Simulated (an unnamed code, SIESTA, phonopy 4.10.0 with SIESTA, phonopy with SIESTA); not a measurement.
# NaCl (Fm-3m): what a setting does to phonons from forces, part 3 of 3

Aim: how the phonons of NaCl (Fm-3m) from displaced cells move with one setting.

unnamed code; DFT PBEsol, scalar-relativistic, plane waves, PAW (first level; the others are named where they enter).

So far, highest optical zone-centre mode (no LO-TO term) (cm⁻¹): step 5 (linear response in the unnamed code, PBEsol) 166; step 7 (force constants by phonopy, energy shift 0.001 Ry) 176; step 10 (force constants by phonopy, energy shift 0.005 Ry) 171; step 13 (force constants by phonopy, energy shift 0.01 Ry) 170; step 16 (from forces to phonons, energy shift 0.02 Ry) 143.

The database entry behind the starting cell differs from later determinations by our own check (an axis about 0.4 % short against later determinations), so it need not match the best structure at ambient conditions.

### 17. The two compared: unnamed-code PBEsol and SIESTA PBEsol SZ, shift 0.02 Ry

Worked out from the results:

* root-mean-square difference: 23 cm⁻¹
* largest difference: 23 cm⁻¹

Optical modes, paired by symmetry label. Frequencies side by side, by row:

| q (reciprocal lattice) | mode | unnamed-code PBEsol (cm⁻¹) | SIESTA PBEsol SZ, shift 0.02 Ry (cm⁻¹) |
| --- | --- | --- | --- |
| 0 0 0 | 4 | 166.4 | 143.4 |
| 0 0 0 | 5 | 166.4 | 143.4 |
| 0 0 0 | 6 | 166.4 | 143.4 |

The largest difference on the solved modes is 23.0 cm⁻¹, 14 % of the first level's highest frequency, on a mode that goes from 166 to 143 cm⁻¹.

### 18. Forces on displaced atoms, energy shift 0.05 Ry

forces.py

```python
import os
import numpy as np
from ase.io import read, write
from ase.units import Rydberg
from ase.calculators.siesta import Siesta
from ase.calculators.siesta.parameters import Species
from glob import glob

def calculator(label):
    return Siesta(label='siesta', directory=label, command='mpirun -n 2 siesta < PREFIX.fdf > PREFIX.out', xc='PBEsol', basis_set='SZ',
                  energy_shift=0.05 * Rydberg, mesh_cutoff=800 * Rydberg, spin='non-polarized', pseudo_path=os.path.abspath('pseudo'), symlink_pseudos=True,
                  species=[Species(symbol=e, basis_set='SZ', pseudopotential=e + '.psml') for e in ['Na', 'Cl']],
                  fdf_arguments={'kgrid.MonkhorstPack': ['8 0 0 0.0', '0 8 0 0.0', '0 0 8 0.0'], 'SCF.DM.Tolerance': 1e-6, 'MaxSCFIterations': 200, 'SCF.MustConverge': True,
                                 'ElectronicTemperature': '0.01 eV', 'SCF.Mixer.Weight': 0.2, 'SCF.Mixer.History': 8, 'Diag.ParallelOverK': True,
                                 'Grid.CellSampling': ['0.5 0.5 0.0', '0.5 0.0 0.5', '0.0 0.5 0.5']})

forces = []
for name in sorted(glob('POSCAR-*')):
    atoms = read(name, format='vasp')
    atoms.calc = calculator(name.replace('POSCAR', 'disp'))
    forces.append(atoms.get_forces())
    print(name, 'energy', round(atoms.get_potential_energy(), 6), 'eV  largest force', round(float(abs(forces[-1]).max()), 5), 'eV/A', flush=True)
np.save('forces.npy', np.array(forces))
```

POSCAR

```
Na Cl
 1.0000000000000000
    -2.8009752047999998    0.0000000000000000    2.8009752047999998
     0.0000000000000000    2.8009752047999998    2.8009752047999998
    -2.8009752047999998    2.8009752047999998    0.0000000000000000
 Na  Cl 
   1   1
Direct
 -0.0000000000000000  0.0000000000000000 -0.0000000000000000
  0.4999999999999999  0.4999999999999999  0.4999999999999998
```

displace.py

```python
import phonopy
from phonopy.interface.calculator import read_crystal_structure, write_supercells_with_displacements

cell, info = read_crystal_structure('POSCAR', interface_mode='vasp')
ph = phonopy.Phonopy(cell, supercell_matrix=[1, 1, 1], primitive_matrix='P')
ph.generate_displacements(distance=0.02)
write_supercells_with_displacements('vasp', ph.supercell, ph.supercells_with_displacements)
ph.save('phonopy_disp.yaml')
print(len(ph.supercells_with_displacements), 'displaced supercells of', len(ph.supercell), 'atoms')
```

Run with:

```bash
$ python displace.py
$ python forces.py
```

The log of the run:

```text
POSCAR-001 energy -1677.864545 eV  largest force 0.01286 eV/A
POSCAR-002 energy -1677.8646 eV  largest force 0.01034 eV/A
```

The largest force components lie between 0.010 and 0.013 eV/Å. The forces don't sum to zero: up to 0.0025 eV/Å is left over, a ripple of the grid that the frequencies inherit.

### 19. From forces to phonons, energy shift 0.05 Ry

phonons.py

```python
import numpy as np
import phonopy

ph = phonopy.load('phonopy_disp.yaml', produce_fc=False, is_nac=False)
f = np.load('forces.npy')
ph.forces = f - f.mean(axis=1, keepdims=True)
ph.produce_force_constants()
ph.symmetrize_force_constants()
ph.run_qpoints([[0, 0, 0]])
print('THz', np.round(ph.qpoints.frequencies[0], 3))
ph.set_irreps([0, 0, 0], degeneracy_tolerance=0.05)
ph.show_irreps()
```

Run with:

```bash
$ python phonons.py
```

The log of the run:

```text
THz [-0.     0.     0.     3.685  3.685  3.685]

-------------------------------
  Irreducible representations
-------------------------------
q-point: [0. 0. 0.]
Point group: m-3m
Point group at q-point: m-3m

Original rotation matrices:

     1         2         3         4         5         6
 --------  --------  --------  --------  --------  --------
  1  0  0  -1  0  0   1  1  1  -1 -1 -1   0  1  0   0 -1  0
  0  1  0   0 -1  0   0  0 -1   0  0  1   1  0  0  -1  0  0
  0  0  1   0  0 -1  -1  0  0   1  0  0  -1 -1 -1   1  1  1

     7         8         9        10        11        12
 --------  --------  --------  --------  --------  --------
[...]
13        14        15        16        17        18
 --------  --------  --------  --------  --------  --------
[...]
37        38        39        40        41        42
[...]
43        44        45        46        47        48
[...]
Transformation matrix:

-0.500  0.000 -0.500
 0.000  0.500  0.500
 0.500  0.500  0.000

[...]
C4        S4       C4^2       sgh       C2        sgd
[...]
C4^2       sgh       C2        sgd       C3        S6
[...]
C2        sgd       C3        S6        C4        S4
[...]
C3        S6        C2        sgd       C3        S6
[...]
C4        S4        C3        S6        C4        S4
[...]
C3        S6        C2        sgd       C3        S6
 --------  --------  --------  --------  --------  --------
[...]
C2        sgd       C3        S6        C4        S4
 --------  --------  --------  --------  --------  --------
[...]
0  0 -1   0  0  1   0  0 -1   0  0  1   0  0 -1   0  0  1
  0 -1  0   0  1  0  -1  0  0   1  0  0   0  1  0   0 -1  0

Character table:

  1 (   0.000): T1u
    ( 3,   0.0) ( 3, 180.0) ( 1,   0.0) ( 1, 180.0) ( 1, 180.0) ( 1,   0.0)
    ( 1,   0.0) ( 1, 180.0) ( 1, 180.0) ( 1,   0.0) ( 1, 180.0) ( 1,   0.0)
    ( 1, 180.0) ( 1,   0.0) ( 1, 180.0) ( 1,   0.0) ( 0,   0.0) ( 0,   0.0)
[...]
4 (   3.685): T1u
[...]
( 0,   0.0) ( 0,   0.0) ( 1, 180.0) ( 1,   0.0) ( 0,   0.0) ( 0,   0.0)
    ( 1, 180.0) ( 1,   0.0) ( 0,   0.0) ( 0,   0.0) ( 1,   0.0) ( 1, 180.0)
```

The highest optical mode goes from 166 cm⁻¹ in the first run to 123 cm⁻¹ in the same cell.

### 20. Side by side: unnamed-code PBEsol and SIESTA PBEsol SZ, shift 0.05 Ry

Worked out from the results:

| Item | Value |
| --- | --- |
| root-mean-square difference | 43.5 cm⁻¹ |
| largest difference | 43.5 cm⁻¹ |

Optical modes, paired by symmetry label. Frequencies side by side, by row:

| q (reciprocal lattice) | mode | unnamed-code PBEsol (cm⁻¹) | SIESTA PBEsol SZ, shift 0.05 Ry (cm⁻¹) |
| --- | --- | --- | --- |
| 0 0 0 | 4 | 166.4 | 122.9 |
| 0 0 0 | 5 | 166.4 | 122.9 |
| 0 0 0 | 6 | 166.4 | 122.9 |

The largest difference on the solved modes is 43.5 cm⁻¹, 26 % of the first level's highest frequency, on a mode that goes from 166 to 123 cm⁻¹.

### 21. All levels side by side

Results are set side by side.

Optical modes at the zone centre, no LO-TO term. Levels:

| level | volume (Å³/atom) | highest (cm⁻¹) | median (cm⁻¹) | lowest optical (cm⁻¹) | imaginary modes | CPU time (s) |
| --- | --- | --- | --- | --- | --- | --- |
| unnamed-code PBEsol | 21.98 | 166.4 | 166.4 | 166.4 | 0 | 12.4 |
| SIESTA PBEsol SZ, shift 0.001 Ry | 21.98 | 176.2 | 176.2 | 176.2 | 0 | – |
| SIESTA PBEsol SZ, shift 0.005 Ry | 21.98 | 171.2 | 171.2 | 171.2 | 0 | – |
| SIESTA PBEsol SZ, shift 0.01 Ry | 21.98 | 169.7 | 169.7 | 169.7 | 0 | – |
| SIESTA PBEsol SZ, shift 0.02 Ry | 21.98 | 143.4 | 143.4 | 143.4 | 0 | – |
| SIESTA PBEsol SZ, shift 0.05 Ry | 21.98 | 122.9 | 122.9 | 122.9 | 0 | – |

The highest mode spans 122.9 to 176.2 cm⁻¹ over the rows.

### 22. Summary of results

```yaml
space_group_after_relaxation: Fm-3m
volume_per_atom: 22.0 Å³
gap_on_the_k_mesh: 5.01 eV
highest_and_lowest_optical_mode_dft_pbesol: 166 and 166 cm⁻¹
highest_and_lowest_optical_mode_siesta_pbesol_sz_shift_0p001_ry: 176 and 176 cm⁻¹
highest_and_lowest_optical_mode_siesta_pbesol_sz_shift_0p005_ry: 171 and 171 cm⁻¹
highest_and_lowest_optical_mode_siesta_pbesol_sz_shift_0p01_ry: 170 and 170 cm⁻¹
highest_and_lowest_optical_mode_siesta_pbesol_sz_shift_0p02_ry: 143 and 143 cm⁻¹
highest_and_lowest_optical_mode_siesta_pbesol_sz_shift_0p05_ry: 123 and 123 cm⁻¹
highest_optical_zone_centre_mode_no_lo_to_term_first_level: 166.4 cm⁻¹
```

What this shows: No other member holds the modes within 2 cm⁻¹ of shift 0.001 Ry; the nearest moves one by 5.0 cm⁻¹, so the series doesn't show convergence. Against the linear-response reference shift 0.001 Ry misses by 5.9 % of its highest frequency (root mean square), an offset that the series doesn't resolve (program, basis, potentials); shift 0.01 Ry comes nearer, at 2.0 %. With unnamed-code PBEsol the optical modes of NaCl at the zone centre lie at 166 cm⁻¹, so it is stable at Γ. Without the LO-TO term the highest polar mode is the transverse one. No row of the table has an imaginary mode at the zone centre; other wavevectors were not solved. All members share one cell. These are harmonic frequencies at zero temperature: anharmonic shifts and linewidths and thermal expansion are left out.

[Host names and launcher messages were left out of these logs when they were recorded.]

[Logs are printed without paths, hosts, clocks, repeated set-up lines and the standing remarks that a program may print on its own settings, such as how far it seeks lower states.]

[Hosts, paths, dates, database ids (printed as entryN), source tags and the programs' standing remarks are cut or masked in the printed files.]
